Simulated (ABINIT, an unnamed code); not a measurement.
# CaCd2P2 (P-3m1): one start, several treatments of the self-energy

Aim: compare treatments of exchange, screening and correlation for the gap of CaCd2P2 (P-3m1).

Method: LDA and many-body steps on it, plane waves, in ABINIT 10.8.3.

## Step 1: The starting structure

Symmetry: P-3m1, No. 164, trigonal system. The conventional cell has a = 4.277 Å, b = 4.277 Å, c = 7.031 Å, α = 90.00°, β = 90.00°, γ = 120.00°. Nearest to Ca lie 6 P at 2.99 Å. Nearest to Cd lie 4 P at 2.62 to 2.79 Å. Nearest to P lie 4 Cd at 2.62 to 2.79 Å and 3 Ca at 2.99 Å. Farther neighbours are not listed.

As a file:

```cif
data_structure
_symmetry_space_group_name_H-M 'P 1'
_symmetry_Int_Tables_number 1
_cell_length_a 4.2770
_cell_length_b 4.2770
_cell_length_c 7.0310
_cell_angle_alpha 90.000
_cell_angle_beta 90.000
_cell_angle_gamma 120.000
_cell_volume 111.38
loop_
_atom_site_label
_atom_site_type_symbol
_atom_site_fract_x
_atom_site_fract_y
_atom_site_fract_z
_atom_site_occupancy
Ca1 Ca 0.00000 0.00000 0.00000 1
Cd2 Cd 0.33333 0.66667 0.63690 1
Cd3 Cd 0.66667 0.33333 0.36310 1
P4 P 0.33333 0.66667 0.24050 1
P5 P 0.66667 0.33333 0.75950 1
```

The cell and positions come from the Crystallography Open Database and are kept as given unless a step says otherwise.

## Step 2: Empty states on the mesh, 3×3×2 mesh, 398 bands

This step: ABINIT 10.8.3; DFT, LDA, plane waves, norm-conserving pseudopotentials.

The sums over transitions need many empty states on a uniform mesh; this step solves for them.

Contents of run.abi:

```
acell 3*1.0 Angstrom
rprim 
  4.277000000008 -0.000000000002 0.000000000000
  -2.138500000002 3.703990651994 0.000000000000
  0.000000000000 0.000000000000 7.031000000000
ntypat 3
znucl 20 48 15
natom 5
typat 1 2 2 3 3
xred 
  0.000000000000 0.000000000000 0.000000000000
  0.333333333333 0.666666666667 0.636900000000
  0.666666666667 0.333333333333 0.363100000000
  0.333333333333 0.666666666667 0.240500000000
  0.666666666667 0.333333333333 0.759500000000
pp_dirpath "pseudos"
pseudos "Ca.upf, Cd.upf, P.upf"
ecut 47
ngkpt 3 3 2
nshiftk 1
shiftk 0 0 0
kptopt 1
chksymbreak 0
iscf -2
irdden 1
istwfk *1
nband 398
nbdbuf 36
tolwfr 1e-09
nstep 60
prtvol 0
indata_prefix "in"
outdata_prefix "out"
tmpdata_prefix "tmp"
```

Started as:

```bash
OMP_NUM_THREADS=1 mpirun -n 8 abinit run.abi > log
```

Numbers of over 12 decimals in the logs are rounded to 6 here.

The program printed:

```text
.Version 10.8.3 of ABINIT. v10.8.2 released Aug 2026.

 Symmetries : space group P-3 m 1 (#164); Bravais hP (primitive hexag.)
[... echo of the input left out ...]
== DATASET  1 ==================================================================
-   mpi_nproc: 8, omp_nthreads: 1 (-1 if OMP is not activated)
-    --> not optimal distribution: autoparal keyword recommended in input file <--

--- !DatasetInfo
iteration_state: {dtset: 1, }
dimensions: {natom: 5, nkpt: 6, mband: 398, nsppol: 1, nspinor: 1, nspden: 1, mpw: 11634, }
cutoff_energies: {ecut:  47.0, pawecutdg:  -1.0, }
[...]
4.39512    4.39519    4.39519    4.41165    4.42207    4.42900    4.42900    4.45349
   4.45349    4.48501    4.48701    4.49420    4.49424    4.50401    4.50414    4.51540
   4.52419    4.54705    4.54735    4.54763    4.55384    4.56275
 prteigrs : prtvol=0 or 1, do not print more k-points.

== END DATASET(S) ==============================================================
================================================================================

 -outvars: echo values of variables after computation  --------
            nband         398
             nkpt           6
          spgroup         164
 [... the other variables as echoed above ...]

 Calculation completed.
```

It took 6.5 min on 8 MPI ranks of Arm Neoverse V2, shared host; peak memory 1.2 GiB; 52 min of CPU time.

This step gave:

```yaml
gap: 0.6846 eV
k_of_the_valence_top: 0, 0, 0
k_of_the_conduction_bottom: 0, 0, 0
least_direct_gap: 0.6846 eV
k_points_computed: 6
lowest_point_of_the_top_converged_band_above_the_valence_top: 107.6423 eV
```

On this mesh the gap is 0.685 eV.

The density comes from a self-consistent run that is not shown.

## Step 3: Screening, 3×3×2 mesh, 165 bands, screening to 141.5 eV

The RPA dielectric matrix is built and inverted for each q.

This step: RPA screening on LDA, plane waves, norm-conserving pseudopotentials.

run.abi: that of step 2 with these lines changed.

```diff
@@ -23,10 +23,11 @@
 chksymbreak 0
-iscf -2
-irdden 1
 istwfk *1
-nband 398
-nbdbuf 36
-tolwfr 1e-09
-nstep 60
-prtvol 0
+occopt 1
+irdwfk 1
+optdriver 3
+nband 165
+ecuteps 5.2
+inclvkb 2
+awtr 1
+symchi 1
 indata_prefix "in"
```

The program printed:

```text
.Version 10.8.3 of ABINIT. v10.8.2 released Aug 2026.

 Symmetries : space group P-3 m 1 (#164); Bravais hP (primitive hexag.)
[... echo of the input left out ...]
== DATASET  1 ==================================================================
-   mpi_nproc: 8, omp_nthreads: 1 (-1 if OMP is not activated)

--- !DatasetInfo
iteration_state: {dtset: 1, }
dimensions: {natom: 5, nkpt: 6, mband: 165, nsppol: 1, nspinor: 1, nspden: 1, mpw: 11634, }
cutoff_energies: {ecut:  47.0, pawecutdg:  -1.0, }
electrons: {nelect:   6.00000000E+01, charge:   0.00000000E+00, occopt:   1.00000000E+00, tsmear:   1.00000000E-02, }

 SCREENING: Calculation of the susceptibility and dielectric matrices

 Based on a program developped by R.W. Godby, V. Olevano, G. Onida, and L. Reining.
 Incorporated in ABINIT by V. Olevano, G.-M. Rignanese, and M. Torrent.
.Using double precision arithmetic ; gwpc =  8

[... cell and pseudopotentials left out ...]
--------------------------------------------------------------------------------

 ==== K-mesh for the wavefunctions ====
 Number of points in the irreducible wedge :     6
[... list of points left out ...]
 Together with 12 symmetry operations and time-reversal symmetry
 yields    18 points in the full Brillouin Zone.

 ==== Q-mesh for the screening function ====
 Number of points in the irreducible wedge :     6
[... list of points left out ...]
 Together with 12 symmetry operations and time-reversal symmetry
 yields    18 points in the full Brillouin Zone.

 setmesh: FFT mesh size selected  =    30x   30x   60
          total number of points  =        54000

 vcoul_init : cutoff-mode = AUXILIARY_FUNCTION
 q-points for optical limit:   1
     1)      0.000010    0.000020    0.000030

- screening: taking advantage of time-reversal symmetry
- Maximum band index for partially occupied states nbvw = 30
- Remaining bands to be divided among processors   nbcw = 135
- Number of bands treated by each node ~16

 Number of electrons calculated from density =   60.0000; Expected =   60.0000
 average of density, n =  0.079823
 r_s =    1.4408
 omega_plasma =   27.2533 [eV]

 calculating chi0 at frequencies [eV] :
  1    0.000000E+00    0.000000E+00
  2    0.000000E+00    2.725334E+01

--------------------------------------------------------------------------------
  q-point number  1        q = ( 0.000000, 0.000000, 0.000000) [r.l.u.]
--------------------------------------------------------------------------------
[... chi0 elements left out ...]
 For q-point:  0.000010 0.000020 0.000030
  dielectric constant =  50.4308
  dielectric constant without local fields =  54.3437

  Average fulfillment of the sum rule on Im[epsilon] for q-point    1 :     56.89  [%]
[... wings left out ...]
  q-point number  2        q = ( 0.333333, 0.000000, 0.000000) [r.l.u.]
--------------------------------------------------------------------------------
[... chi0 elements left out ...]
  Average fulfillment of the sum rule on Im[epsilon] for q-point    2 :     61.16  [%]

 [... 4 further q-points ...]
```

Elapsed: 58 s, on 8 MPI ranks; peak memory 3.4 GiB; 7.8 min of CPU time.

This step gave:

```
ε∞ with local fields, on this mesh, along the program's q direction : 50.43
the same without local fields                                       : 54.34
plasma frequency                                                    : 27.25 eV
plane waves in the screening matrix                                 : 391
```

Local fields lower ε∞ by 7 %. On a Γ-centred mesh this coarse the value itself is usually too large, while a short band sum pulls it down.

## Step 4: G0W0, Godby-Needs plasmon pole

The self-energy is evaluated for the states that the input lists, and the levels follow from it, in one-shot runs by the linearised quasiparticle equation.

This step: G0W0 on LDA, plane waves, norm-conserving pseudopotentials.

run.abi: that of step 3 with these lines changed.

```diff
@@ -26,8 +26,15 @@
 irdwfk 1
-optdriver 3
+optdriver 4
 nband 165
+gwcalctyp 0
+ecutsigx 47
+symsigma 1
+nkptgw 1
+kptgw 
+  0.0000000000 0.0000000000 0.0000000000
+bdgw 
+  29 32
 ecuteps 5.2
-inclvkb 2
-awtr 1
-symchi 1
+irdscr 1
+ppmodel 1
 indata_prefix "in"
```

The program printed:

```text
.Version 10.8.3 of ABINIT. v10.8.2 released Aug 2026.

 Symmetries : space group P-3 m 1 (#164); Bravais hP (primitive hexag.)
[... echo of the input left out ...]
== DATASET  1 ==================================================================
-   mpi_nproc: 8, omp_nthreads: 1 (-1 if OMP is not activated)

--- !DatasetInfo
iteration_state: {dtset: 1, }
dimensions: {natom: 5, nkpt: 6, mband: 165, nsppol: 1, nspinor: 1, nspden: 1, mpw: 11634, }
cutoff_energies: {ecut:  47.0, pawecutdg:  -1.0, }
electrons: {nelect:   6.00000000E+01, charge:   0.00000000E+00, occopt:   1.00000000E+00, tsmear:   1.00000000E-02, }

 SIGMA: Calculation of the GW corrections

 Based on a program developped by R.W. Godby, V. Olevano, G. Onida, and L. Reining.
 Incorporated in ABINIT by V. Olevano, G.-M. Rignanese, and M. Torrent.
.Using double precision arithmetic ; gwpc =  8

[... cell and pseudopotentials left out ...]
--------------------------------------------------------------------------------

 ==== K-mesh for the wavefunctions ====
 Number of points in the irreducible wedge :     6
[... list of points left out ...]
 Together with 12 symmetry operations and time-reversal symmetry
 yields    18 points in the full Brillouin Zone.

 ==== Q-mesh for screening function ====
 Number of points in the irreducible wedge :     6
[... list of points left out ...]
 Together with 12 symmetry operations and time-reversal symmetry
 yields    18 points in the full Brillouin Zone.

 vcoul_init : cutoff-mode = AUXILIARY_FUNCTION
 q-points for optical limit:   1
     1)      0.000010    0.000020    0.000030
 setmesh: FFT mesh size selected  =    45x   45x   81
          total number of points  =       164025

 Number of electrons calculated from density =   60.0000; Expected =   60.0000
 average of density, n =  0.079823
 r_s =    1.4408
 omega_plasma =   27.2533 [eV]

 === KS Band Gaps ===
  >>>> For spin  1
   Minimum direct gap =   0.6845 [eV], located at k-point      :   0.0000  0.0000  0.0000
   Fundamental gap    =   0.6845 [eV], Top of valence bands at :   0.0000  0.0000  0.0000
                                       Bottom of conduction at :   0.0000  0.0000  0.0000
 SIGMA fundamental parameters:
 PLASMON POLE MODEL  1
 number of plane-waves for SigmaX                11585
 number of plane-waves for SigmaC and W            391
 number of plane-waves for wavefunctions         11585
 number of bands                                   165
 number of independent spin polarizations            1
 number of spinorial components                      1
 number of k-points in IBZ                           6
 number of q-points in IBZ                           6
 number of symmetry operations                      12
 number of k-points in BZ                           18
 number of q-points in BZ                           18
 number of frequencies for dSigma/dE                 9
 frequency step for dSigma/dE [eV]                0.25
 number of omega for Sigma on real axis              0
 max omega for Sigma on real axis  [eV]           0.00
 zcut for avoiding poles [eV]                     0.10

 EPSILON^-1 parameters (SCR file):
 dimension of the eps^-1 matrix on file            391
 dimension of the eps^-1 matrix used               391
 number of plane-waves for wavefunctions         11585
 number of bands                                   165
 number of q-points in IBZ                           6
 number of frequencies                               2
 number of real frequencies                          1
 number of imag frequencies                          1

 matrix elements of self-energy operator (all in [eV])

 Perturbative Calculation

--- !SelfEnergy_ee
iteration_state: {dtset: 1, }
kpoint     : [   0.000,    0.000,    0.000, ]
spin       : 1
KS_gap     :    0.685
QP_gap     :    1.385
Delta_QP_KS:    0.701
data: !SigmaeeData |
     Band     E0 <VxcDFT>   SigX SigC(E0)      Z dSigC/dE  Sig(E)    E-E0       E
       29   6.895 -13.235 -15.046   1.439   0.779  -0.283 -13.525  -0.289   6.606
       30   6.895 -13.235 -15.046   1.439   0.779  -0.283 -13.525  -0.289   6.606
       31   7.580 -11.052  -6.623  -3.910   0.794  -0.260 -10.641   0.411   7.991
       32   7.875 -12.604  -8.191  -3.658   0.794  -0.260 -12.004   0.600   8.476

== END DATASET(S) ==============================================================
================================================================================

 -outvars: echo values of variables after computation  --------
           etotal      0.0000000000E+00
            nband         165
             nkpt           6
          spgroup         164
 [... the other variables as echoed above ...]

 Calculation completed.
```

It took 7.2 s on 8 MPI ranks; peak memory 2.2 GiB.

This step gave:

- G0W0 gap on the points computed: 1.385 eV
- starting gap on the mesh: 0.6846 eV
- k of the valence top: 0, 0, 0
- k of the conduction bottom: 0, 0, 0
- Z at the valence top: 0.779
- Z at the conduction bottom: 0.794
- least direct G0W0 gap on the computed points: 1.385 eV

The gap on the mesh goes from 0.68 eV to 1.38 eV, a correction of +0.70 eV.

## Step 5: G0W0, Engel-Farid plasmon pole

run.abi: that of step 4 with these lines changed.

```diff
@@ -38,3 +38,3 @@
 irdscr 1
-ppmodel 1
+ppmodel 4
 indata_prefix "in"
```

The program printed:

```text
.Version 10.8.3 of ABINIT. v10.8.2 released Aug 2026.

 Symmetries : space group P-3 m 1 (#164); Bravais hP (primitive hexag.)
[... echo of the input left out ...]
== DATASET  1 ==================================================================
-   mpi_nproc: 8, omp_nthreads: 1 (-1 if OMP is not activated)

--- !DatasetInfo
iteration_state: {dtset: 1, }
dimensions: {natom: 5, nkpt: 6, mband: 165, nsppol: 1, nspinor: 1, nspden: 1, mpw: 11634, }
cutoff_energies: {ecut:  47.0, pawecutdg:  -1.0, }
electrons: {nelect:   6.00000000E+01, charge:   0.00000000E+00, occopt:   1.00000000E+00, tsmear:   1.00000000E-02, }

 SIGMA: Calculation of the GW corrections

 Based on a program developped by R.W. Godby, V. Olevano, G. Onida, and L. Reining.
 Incorporated in ABINIT by V. Olevano, G.-M. Rignanese, and M. Torrent.
.Using double precision arithmetic ; gwpc =  8

[... cell and pseudopotentials left out ...]
--------------------------------------------------------------------------------

 ==== K-mesh for the wavefunctions ====
 Number of points in the irreducible wedge :     6
[... list of points left out ...]
 Together with 12 symmetry operations and time-reversal symmetry
 yields    18 points in the full Brillouin Zone.

 ==== Q-mesh for screening function ====
 Number of points in the irreducible wedge :     6
[... list of points left out ...]
 Together with 12 symmetry operations and time-reversal symmetry
 yields    18 points in the full Brillouin Zone.

 vcoul_init : cutoff-mode = AUXILIARY_FUNCTION
 q-points for optical limit:   1
     1)      0.000010    0.000020    0.000030
 setmesh: FFT mesh size selected  =    45x   45x   81
          total number of points  =       164025

 Number of electrons calculated from density =   60.0000; Expected =   60.0000
[...]
number of k-points in IBZ                           6
 number of q-points in IBZ                           6
 number of symmetry operations                      12
 number of k-points in BZ                           18
 number of q-points in BZ                           18
 number of frequencies for dSigma/dE                 9
 frequency step for dSigma/dE [eV]                0.25
 number of omega for Sigma on real axis              0
 max omega for Sigma on real axis  [eV]           0.00
 zcut for avoiding poles [eV]                     0.10

 EPSILON^-1 parameters (SCR file):
 dimension of the eps^-1 matrix on file            391
 dimension of the eps^-1 matrix used               391
 number of plane-waves for wavefunctions         11585
 number of bands                                   165
 number of q-points in IBZ                           6
 number of frequencies                               2
 number of real frequencies                          1
 number of imag frequencies                          1

 matrix elements of self-energy operator (all in [eV])

 Perturbative Calculation

--- !SelfEnergy_ee
iteration_state: {dtset: 1, }
kpoint     : [   0.000,    0.000,    0.000, ]
spin       : 1
KS_gap     :    0.685
QP_gap     :    1.325
Delta_QP_KS:    0.640
data: !SigmaeeData |
     Band     E0 <VxcDFT>   SigX SigC(E0)      Z dSigC/dE  Sig(E)    E-E0       E
       29   6.895 -13.235 -15.046   1.331   0.785  -0.274 -13.612  -0.377   6.519
       30   6.895 -13.235 -15.046   1.331   0.785  -0.274 -13.612  -0.377   6.519
       31   7.580 -11.052  -6.623  -4.099   0.801  -0.249 -10.788   0.264   7.843
       32   7.875 -12.604  -8.191  -3.874   0.804  -0.244 -12.170   0.434   8.309

== END DATASET(S) ==============================================================
================================================================================

 -outvars: echo values of variables after computation  --------
           etotal      0.0000000000E+00
            nband         165
             nkpt           6
          spgroup         164
 [... the other variables as echoed above ...]

 Calculation completed.
```

It took 6.9 s on 8 MPI ranks; peak memory 2 GiB; 55 s of CPU time.

This step gave:

| Item | Value |
| --- | --- |
| G0W0 gap on the points computed | 1.324 eV |
| starting gap on the mesh | 0.6846 eV |
| k of the valence top | 0, 0, 0 |
| k of the conduction bottom | 0, 0, 0 |
| Z at the valence top | 0.785 |
| Z at the conduction bottom | 0.801 |
| least direct G0W0 gap on the computed points | 1.324 eV |

Against G0W0 in ABINIT (3×3×2 mesh, 165 bands, screening to 141.5 eV, Godby-Needs plasmon pole), the gap moves by −0.061 eV.

[end of part 1 of 2]

[Paths, hosts, dates, memory and timing lines, banners, echoed tables and standing remarks are left out of the program output.]

[Logs are printed without paths, hosts, clocks, repeated set-up lines and the standing remarks that a program may print on its own settings, such as how far it seeks lower states.]

[Runs of the session that timed out or met a known fault of the program may be left out.]

[Hosts, paths, dates, database ids (printed as entryN), source tags and the programs' standing remarks are cut or masked in the printed files.]

[G0W0 gaps are taken among the corrected bands and points alone; a level outside them can change the order at an edge.]

[Where the unnamed code stands beside ABINIT at settings called matched, ABINIT's density can come from a denser mesh and the files from another edition; pairs whose starting gaps differed by over 0.03 eV were left out, so agreement reads better than it is.]
